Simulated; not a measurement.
# NbC (Niobocarbide, Fm-3m): modes against biaxial strain in the (001) plane, part 2 of 2

Aim: how do the optical modes of NbC (Niobocarbide, Fm-3m) shift and split under this strain?

DFT LDA, scalar-relativistic, plane waves, PAW; PAW set soft_1.

So far, highest optical mode at the zone centre (no LO-TO term) (cm⁻¹): step 5 (modes at rest) 555.

## 6. A member of the series: biaxial strain of +4 % in the (001) plane

The cell takes a biaxial strain of +4 % in the (001) plane. The strained lengths are held, while the rest of the cell and the atoms relax.

File input.yaml:

```yaml
crystal:
  lattice:
    - [0.0, 2.3019829109, 2.1918534849]
    - [2.3019829109, 0.0, 2.1918534849]
    - [2.3019829109, 2.3019829109, 0.0]
  atoms:
    - { symbol: C, position: [0.5, 0.5, 0.5] }
    - { symbol: Nb, position: [0.0, 0.0, 0.0] }
  conventional_axes: [[-1, 1, 1], [1, -1, 1], [1, 1, -1]]
kpoints:
  mp_grid: { grid: [16, 16, 16] }
hamiltonian:
  xc: lda
  pseudopotentials: { kind: paw, paw: { folder: soft_1 }, xc_functional: pbe }
scf:
  occupations: { method: methfessel_paxton, width: 0.2 }
output:
  forces: true
  stress: true
  eigenvalues: true
relax:
  adjacent_minimum: "off"
  f_tol: 0.001
  max_steps: 60
  cell: { stress_tol: 0.01, fix: [a, b, gamma] }
```

Command:

```console
> dft run input.yaml --threads 4 --pin off --max-ram 10240MiB --backend cpu --events-out ev --progress --plain --runs-dir out
```

Numbers of over 12 decimals in the logs are rounded to 6 here.

Output:

```text
[...]
Crystal: 2 atoms, lattice volume = 23.230 Å³
Basis set: ecut = 420 eV, 459 PW (Γ)
Bands: 13, of which v1, the nominal top of the filled ones, is band 9 counted from 1 (8 counted from 0)
Symmetry: 16 space group operations
[...]
k-points: 349 of 4096
[...]
k-point 348: bands = [... 5 lower, 13.7313, 14.3931, 16.2761, 16.2761, 19.6991, 20.8153, 20.8153, 24.3736, ... 4 higher]
--- Relaxed structure (4 steps of the walk, 4 accepted, 2 SCFs on fresh bases) ---
[...]
cell:  # Å, volume = 23.1533 Å³
    - [0.0, 2.3019829109, 2.184633]
    - [2.3019829109, 0.0, 2.184633]
    - [2.3019829109, 2.3019829109, 0.0]
  atoms:
    - { symbol: C, position: [0.5, 0.5, 0.5] }
    - { symbol: Nb, position: [0, 0, 0] }
[key lines of the parts left out:]
SCF converged after 5 iterations
Free energy (F): -4686.711000 eV
Fermi energy:    17.795008 eV
P = ⅓ Tr σ = -17.3077 GPa (-173.077 kbar)
```

Run time: 11 s. Hardware: 4 threads of Arm Neoverse V1, shared host; peak memory 0.42 GiB; 42 s of CPU time.

Relaxation path:

```csv
step,energy less that of the first step (eV),largest force component (eV/Å),pressure (GPa),volume (Å³)
1,0.0000,0.0000,-18.34,23.23
2,-0.0007,0.0000,-17.19,23.15
3,-0.0007,0.0000,-17.31,23.15
4*,-0.0006,0.0000,-17.31,23.15
5,-0.0006,0.0000,-17.31,23.15
6*,-0.0006,0.0000,-17.31,23.15
```

Relaxation steps marked * repeat the geometry before them on a plane-wave basis chosen anew for their cell, so energy and pressure can jump there.

The run keeps the 16 symmetry operations that it works with, so distortions that break them were not tested.

```csv
"conventional cell, symmetrised",before,after,change
a (Å),3.255,3.255,+0.0 %
b (Å),3.255,3.255,+0.0 %
c (Å),4.384,4.369,-0.3 %
volume (Å³/atom),11.61,11.58,-0.3 %
```

Final coordinates:

```
C Nb
1.0
     0.00000    2.30198    2.18463
     2.30198    0.00000    2.18463
     2.30198    2.30198    0.00000
C Nb
1 1
Cartesian
  2.3020 2.3020 2.1846
  0.0000 0.0000 0.0000
```

Numbers from this step:

| Item | Value |
| --- | --- |
| pressure | -17.31 GPa |
| volume per atom | 11.58 Å³ |

The forces vanish by symmetry.

The cell shrank by 0.3 % in volume.

## 7. Modes of this member: biaxial strain of +4 % in the (001) plane

The zone-centre modes follow for biaxial strain of +4 % in the (001) plane.

input.yaml, the sections that differ from step 6:

```yaml
crystal:
  lattice:
    - [0.0, 2.3019829109, 2.1846331217]
    - [2.3019829109, 0.0, 2.1846331217]
    - [2.3019829109, 2.3019829109, 0.0]
  atoms:
    - { symbol: C, position: [0.5, 0.5, 0.5] }
    - { symbol: Nb, position: [0.0, 0.0, 0.0] }
output:
  eigenvalues: true
phonons:
  method: dfpt
# kpoints, hamiltonian, scf: as in step 6
# relax: removed
```

Output:

```text
zone centre: on kpoints.mp_grid the ground state, and the responses unless they are solved on pairs of k-points, stand on 621 of the mesh's 4096 k-points, reduced under 8 symmetry operations, with k and −k counted as one. Each operation leaves every solved displacement unchanged or reverses it
[...]
Crystal: 2 atoms, lattice volume = 23.153 Å³
Basis set: ecut = 420 eV, 459 PW (Γ), exchange–correlation on 48×48×48 points (8 copies of the dense FFT grid, shifted against one another)
Bands: 13, of which v1, the nominal top of the filled ones, is band 9 counted from 1 (8 counted from 0)
Symmetry: 16 space group operations
k-points: 621 of 4096 (irreducible under 8 space group operations)
[...]
SCF iter   1: F=—  HF=-4688.953733 eV  |F-HF|=—  |Δ(HF+E_count)|=         —  Δρ=1.60e-1  dr2=8.88e0  ethr=3.10e-3  ⟨swp⟩=5.0  Hψ=87134  notcnv=0
[...]
SCF iter  10: F=-4686.711001 eV  HF=-4686.711001 eV  |F-HF|=1.82e-12  |Δ(HF+E_count)|=  1.82e-12  S|Δr|=    0.00e0  Δρ=8.84e-9  dr2=6.91e-15  ethr=1.00e-12  ⟨swp⟩=10.3  Hψ=51090  notcnv=0
SCF 1 converged in 10 iterations: F = -4686.711001 eV  dr2 = 6.91e-15
[...]
SCF converged after 10 iterations
[...]
Free energy (F): -4686.711001 eV
[...]
Internal energy: -4686.710573 eV  (E = F + TS)
E sigma→0 (E₀):  -4686.710894 eV
Entropy (-TS):   -0.000428 eV (-0.214 meV/atom)
Fermi energy:    17.795008 eV
[...]
--- Band table (eV; the first three rows and the last of 621) ---
  k-point 0: bands = [... 5 lower, 16.3436, 16.3436, 16.8634, 17.4965, 17.4965, 17.7761, 17.8166, 18.2483, ... 4 higher]
  k-point 1: bands = [... 5 lower, 16.0091, 16.1622, 16.5436, 16.9160, 17.1225, 17.8577, 18.7691, 19.1846, ... 4 higher]
  k-point 2: bands = [... 5 lower, 15.1820, 15.4339, 15.7267, 17.0005, 17.1841, 18.2055, 19.9735, 20.4512, ... 4 higher]
  k-point 620: bands = [... 5 lower, 13.7313, 14.3931, 16.2761, 16.2761, 19.6991, 20.8153, 20.8153, 24.3736, ... 4 higher]
[...]
ASR residual: 5.399e-6 → 0.000e0 eV/Å²; symmetrization residual: 1.886e-6 eV/Å²
  ASR residual per site (eV/Å²): 2.61e-6 5.40e-6
  Γ frequencies (cm⁻¹): 0.00 0.00 0.00 420.84 420.84 585.95
[...]
```

It took 23 s on 4 threads; peak memory 0.81 GiB.

Numbers from this step:

| Item | Value |
| --- | --- |
| sum-rule residual before enforcement | 5.40e-6 eV/Å² |
| point group | 4/mmm |
| highest optical mode at the zone centre (no LO-TO term) | 586.0 cm⁻¹ |
| lowest optical zone-centre mode | 420.8 cm⁻¹ |

Patterns of degenerate modes are one choice out of their space. Modes at Γ, with each element's share of the kinetic energy:

```csv
mode,frequency (cm⁻¹),symmetry,C %,Nb %
1,0.0,acoustic,11,89
2,0.0,acoustic,11,89
3,0.0,acoustic,11,89
4,420.8,Eu,89,11
5,420.8,Eu,89,11
6,586.0,A2u,89,11
```

Displacements in mode 4 (420.8 cm⁻¹), the largest set to 1:
```
C1   0.00  1.00  0.00
Nb2  0.00 -0.13  0.00
```

Displacements in mode 6 (586.0 cm⁻¹), the largest set to 1:
```
C1   0.00  0.00  1.00
Nb2  0.00  0.00 -0.13
```

The lowest optical mode is real, 421 cm⁻¹, and the highest lies at 586.0 cm⁻¹.

Between step 5 and this run (strain 4 %) the value for the highest optical mode at the zone centre (no LO-TO term) moves from 555 cm⁻¹ to 586 cm⁻¹ (+6 %).

## 8. Relaxation of a member: biaxial strain of -4 % in the (001) plane

The cell takes a biaxial strain of -4 % in the (001) plane. The strained lengths are held, while the rest of the cell and the atoms relax.

input.yaml, the sections that differ from step 7:

```yaml
crystal:
  lattice:
    - [0.0, 2.1249073022, 2.2366343989]
    - [2.1249073022, 0.0, 2.2366343989]
    - [2.1249073022, 2.1249073022, 0.0]
  atoms:
    - { symbol: C, position: [0.5, 0.5, 0.5] }
    - { symbol: Nb, position: [0.0, 0.0, 0.0] }
  conventional_axes: [[-1, 1, 1], [1, -1, 1], [1, 1, -1]]
output:
  forces: true
  stress: true
  eigenvalues: true
relax:
  adjacent_minimum: "off"
  f_tol: 0.001
  max_steps: 60
  cell: { stress_tol: 0.01, fix: [a, b, gamma] }
# kpoints, hamiltonian, scf: as in step 7
# phonons: removed
```

Output:

```text
[...]
Crystal: 2 atoms, lattice volume = 20.198 Å³
Basis set: ecut = 420 eV, 371 PW (Γ)
Bands: 13, of which v1, the nominal top of the filled ones, is band 9 counted from 1 (8 counted from 0)
Symmetry: 16 space group operations
[...]
k-points: 349 of 4096
[...]
k-point 348: bands = [... 5 lower, 15.9085, 16.3807, 19.5699, 19.5699, 22.9286, 24.3633, 24.3633, 27.8386]
--- Relaxed structure (3 steps of the walk, 3 accepted, 1 SCFs on fresh bases) ---
[...]
cell:  # Å, volume = 20.2786 Å³
    - [0.0, 2.1249073022, 2.245579]
    - [2.1249073022, 0, 2.245579]
    - [2.1249073022, 2.1249073022, 0]
  atoms:
    - { symbol: C, position: [0.5, 0.5, 0.5] }
    - { symbol: Nb, position: [0, 0, 0] }
[key lines of the parts left out:]
SCF converged after 5 iterations
Free energy (F): -4686.658243 eV
Fermi energy:    20.629813 eV
P = ⅓ Tr σ = 28.1611 GPa (281.611 kbar)
```

Wall time 6.3 s (4 threads); peak memory 0.4 GiB.

Step by step:

```csv
step,energy less that of the first step (eV),largest force component (eV/Å),pressure (GPa),volume (Å³)
1,0.0000,0.0000,29.61,20.20
2,-0.0006,0.0000,28.05,20.28
3,-0.0006,0.0000,28.15,20.28
4*,-0.0007,0.0000,28.16,20.28
```

Relaxation steps marked * repeat the geometry before them on a plane-wave basis chosen anew for their cell, so energy and pressure can jump there.

The run keeps the 16 symmetry operations that it works with, so distortions that break them were not tested.

```csv
"conventional cell, symmetrised",before,after,change
a (Å),3.005,3.005,-0.0 %
b (Å),3.005,3.005,-0.0 %
c (Å),4.473,4.491,+0.4 %
volume (Å³/atom),10.10,10.14,+0.4 %
```

Final coordinates:

```
C Nb
1.0
     0.00000    2.12491    2.24558
     2.12491    0.00000    2.24558
     2.12491    2.12491    0.00000
C Nb
1 1
Cartesian
  2.1249 2.1249 2.2456
  0.0000 0.0000 0.0000
```

Numbers from this step:

```yaml
pressure: 28.16 GPa
volume_per_atom: 10.14 Å³
```

The forces vanish by symmetry.

The cell grew by 0.4 % in volume.

## 9. Modes of this member: biaxial strain of -4 % in the (001) plane

The zone-centre modes follow for biaxial strain of -4 % in the (001) plane.

input.yaml, the sections that differ from step 8:

```yaml
crystal:
  lattice:
    - [0.0, 2.1249073022, 2.2455788274]
    - [2.1249073022, 0.0, 2.2455788274]
    - [2.1249073022, 2.1249073022, 0.0]
  atoms:
    - { symbol: C, position: [0.5, 0.5, 0.5] }
    - { symbol: Nb, position: [0.0, 0.0, 0.0] }
output:
  eigenvalues: true
phonons:
  method: dfpt
# kpoints, hamiltonian, scf: as in step 8
# relax: removed
```

Output:

```text
[...]
Crystal: 2 atoms, lattice volume = 20.279 Å³
Basis set: ecut = 420 eV, 379 PW (Γ), exchange–correlation on 48×48×48 points (8 copies of the dense FFT grid, shifted against one another)
Bands: 13, of which v1, the nominal top of the filled ones, is band 9 counted from 1 (8 counted from 0)
Symmetry: 16 space group operations
k-points: 621 of 4096 (irreducible under 8 space group operations)
[...]
k-point 2: bands = [... 5 lower, 17.6450, 17.8801, 18.2776, 19.7016, 19.9178, 21.0748, 23.0261, 23.8681, ... 4 higher]
  k-point 620: bands = [... 5 lower, 15.9085, 16.3807, 19.5699, 19.5699, 22.9286, 24.3633, 24.3633, 27.8386, ... 4 higher]
[...]
ASR residual: 5.124e-5 → 0.000e0 eV/Å²; symmetrization residual: 5.572e-7 eV/Å²
  ASR residual per site (eV/Å²): 1.36e-5 5.12e-5
  Γ frequencies (cm⁻¹): 0.00 0.00 0.00 475.57 685.05 685.05
[...]
[key lines of the parts left out:]
SCF converged after 9 iterations
Free energy (F): -4686.658244 eV
Fermi energy:    20.629813 eV
```

Elapsed: 21 s, on 4 threads; peak memory 0.77 GiB.

Numbers from this step:

- sum-rule residual before enforcement: 5.12e-5 eV/Å²
- highest optical mode at the zone centre (no LO-TO term): 685.0 cm⁻¹
- lowest optical zone-centre mode: 475.6 cm⁻¹

Patterns of degenerate modes are one choice out of their space. The modes at Γ (shares of kinetic energy by element, %):

```csv
mode,frequency (cm⁻¹),symmetry,C %,Nb %
1,0.0,acoustic,11,89
2,0.0,acoustic,11,89
3,0.0,acoustic,11,89
4,475.6,A2u,89,11
5,685.0,Eu,89,11
6,685.0,Eu,89,11
```

The lowest optical mode is real, 476 cm⁻¹, and the highest lies at 685.0 cm⁻¹.

For the highest optical mode at the zone centre (no LO-TO term), step 5 gave 555 cm⁻¹; this run, with strain -4 %, gives 685 cm⁻¹ (+24 %).

## 10. The series together

The members are set side by side, also those not shown above.

Stress is positive in compression; energies are extrapolated to zero smearing, and E0 is that at rest; the edges not held and the atoms are relaxed in each cell; all runs use 16×16×16 k points and Methfessel-Paxton smearing of 0.2 eV. State of the crystal along the series:

```csv
strain (%),in-plane stress (GPa),free strain along [001] (%),E - E0 (meV/atom)
-4,42.24,1.452,104.4
-3,29.95,1.048,56.8
-2,18.88,0.6739,24.36
-1,8.884,0.3338,5.859
0,0.007307,0,0
1,-7.823,-0.3311,5.408
2,-14.73,-0.6529,20.92
3,-20.75,-0.9755,45.48
4,-25.96,-1.302,77.94
```

Optical modes are counted from below at rest and tracked from member to member by their patterns, and modes that stay within 0.3 cm⁻¹ of each other stand once; labels, where given, are those at rest; the edges not held and the atoms are relaxed in each cell; all runs use 16×16×16 k points and Methfessel-Paxton smearing of 0.2 eV. Optical modes along the series:

```csv
strain (%),"optical mode 1 T1u, doublet (cm⁻¹)","optical mode 2 T1u, singlet (cm⁻¹)"
-4,685,475.6
-3,652.6,502.3
-2,620.1,523.8
-1,587.3,541.2
0,554.6,554.6
1,522,564.6
2,488.9,572.4
3,454.9,579
4,420.8,586
```

Value and slope at zero strain of a cubic (a lower polynomial where under five rows exist) through the rows within 2 % of rest. Slopes at rest:

```csv
mode,frequency (cm⁻¹),shift per percent of strain (cm⁻¹),shift per GPa of compressive stress (cm⁻¹)
"optical mode 1 T1u, doublet",554.6,-32.59,3.91
"optical mode 2 T1u, singlet",554.5,11.61,-1.39
```

## 11. Outcome

```
members                                                          : 9
highest optical mode at the zone centre (no LO-TO term), at rest : 554.6 cm⁻¹
biaxial modulus in the (001) plane                               : 834 GPa
optical mode 1 T1u, doublet, shift per percent                   : -32.59 cm⁻¹
optical mode 2 T1u, singlet, shift per percent                   : 11.61 cm⁻¹
```

**Reading.** The stress changes by 8.34 GPa for each percent, a biaxial modulus of 834 GPa in the (001) plane. For each percent the free edge responds with -0.33 %. The strain lowers the symmetry: the level at 554.6 cm⁻¹ splits, into 685.0 and 475.6 cm⁻¹ at -4 %. Within 2 % of rest optical mode 2 T1u, singlet bends away from a straight line, so a single slope holds only near rest. The fastest shift in the table of slopes is -32.6 cm⁻¹ for each percent (optical mode 1 T1u, doublet), or 3.9 cm⁻¹ for each GPa of compressive stress. For small strain, the measured shift of a line that Raman or infrared light can see, divided by its slope, estimates the stress, if the state of stress is of this kind. These are harmonic frequencies at zero temperature: anharmonic shifts, linewidths and thermal expansion are left out. With no gap, or one that is small against the smearing, the frequencies hang on the k mesh and the smearing, most of all near Kohn anomalies. The runs are without spin polarisation, although the cell has an odd electron count. The PAW files were made for PBE; the program adapts parts of them to the functional of the run, but their partial waves stay those of PBE, an approximation that was not tested in this session. Only the zone centre was solved, so an instability at another wavevector cannot show here.

[Logs are printed without paths, hosts, clocks, repeated set-up lines and the standing remarks that a program may print on its own settings, such as how far it seeks lower states.]

[Hosts, paths, dates, database ids (printed as entryN), source tags and the programs' standing remarks are cut or masked in the printed files.]
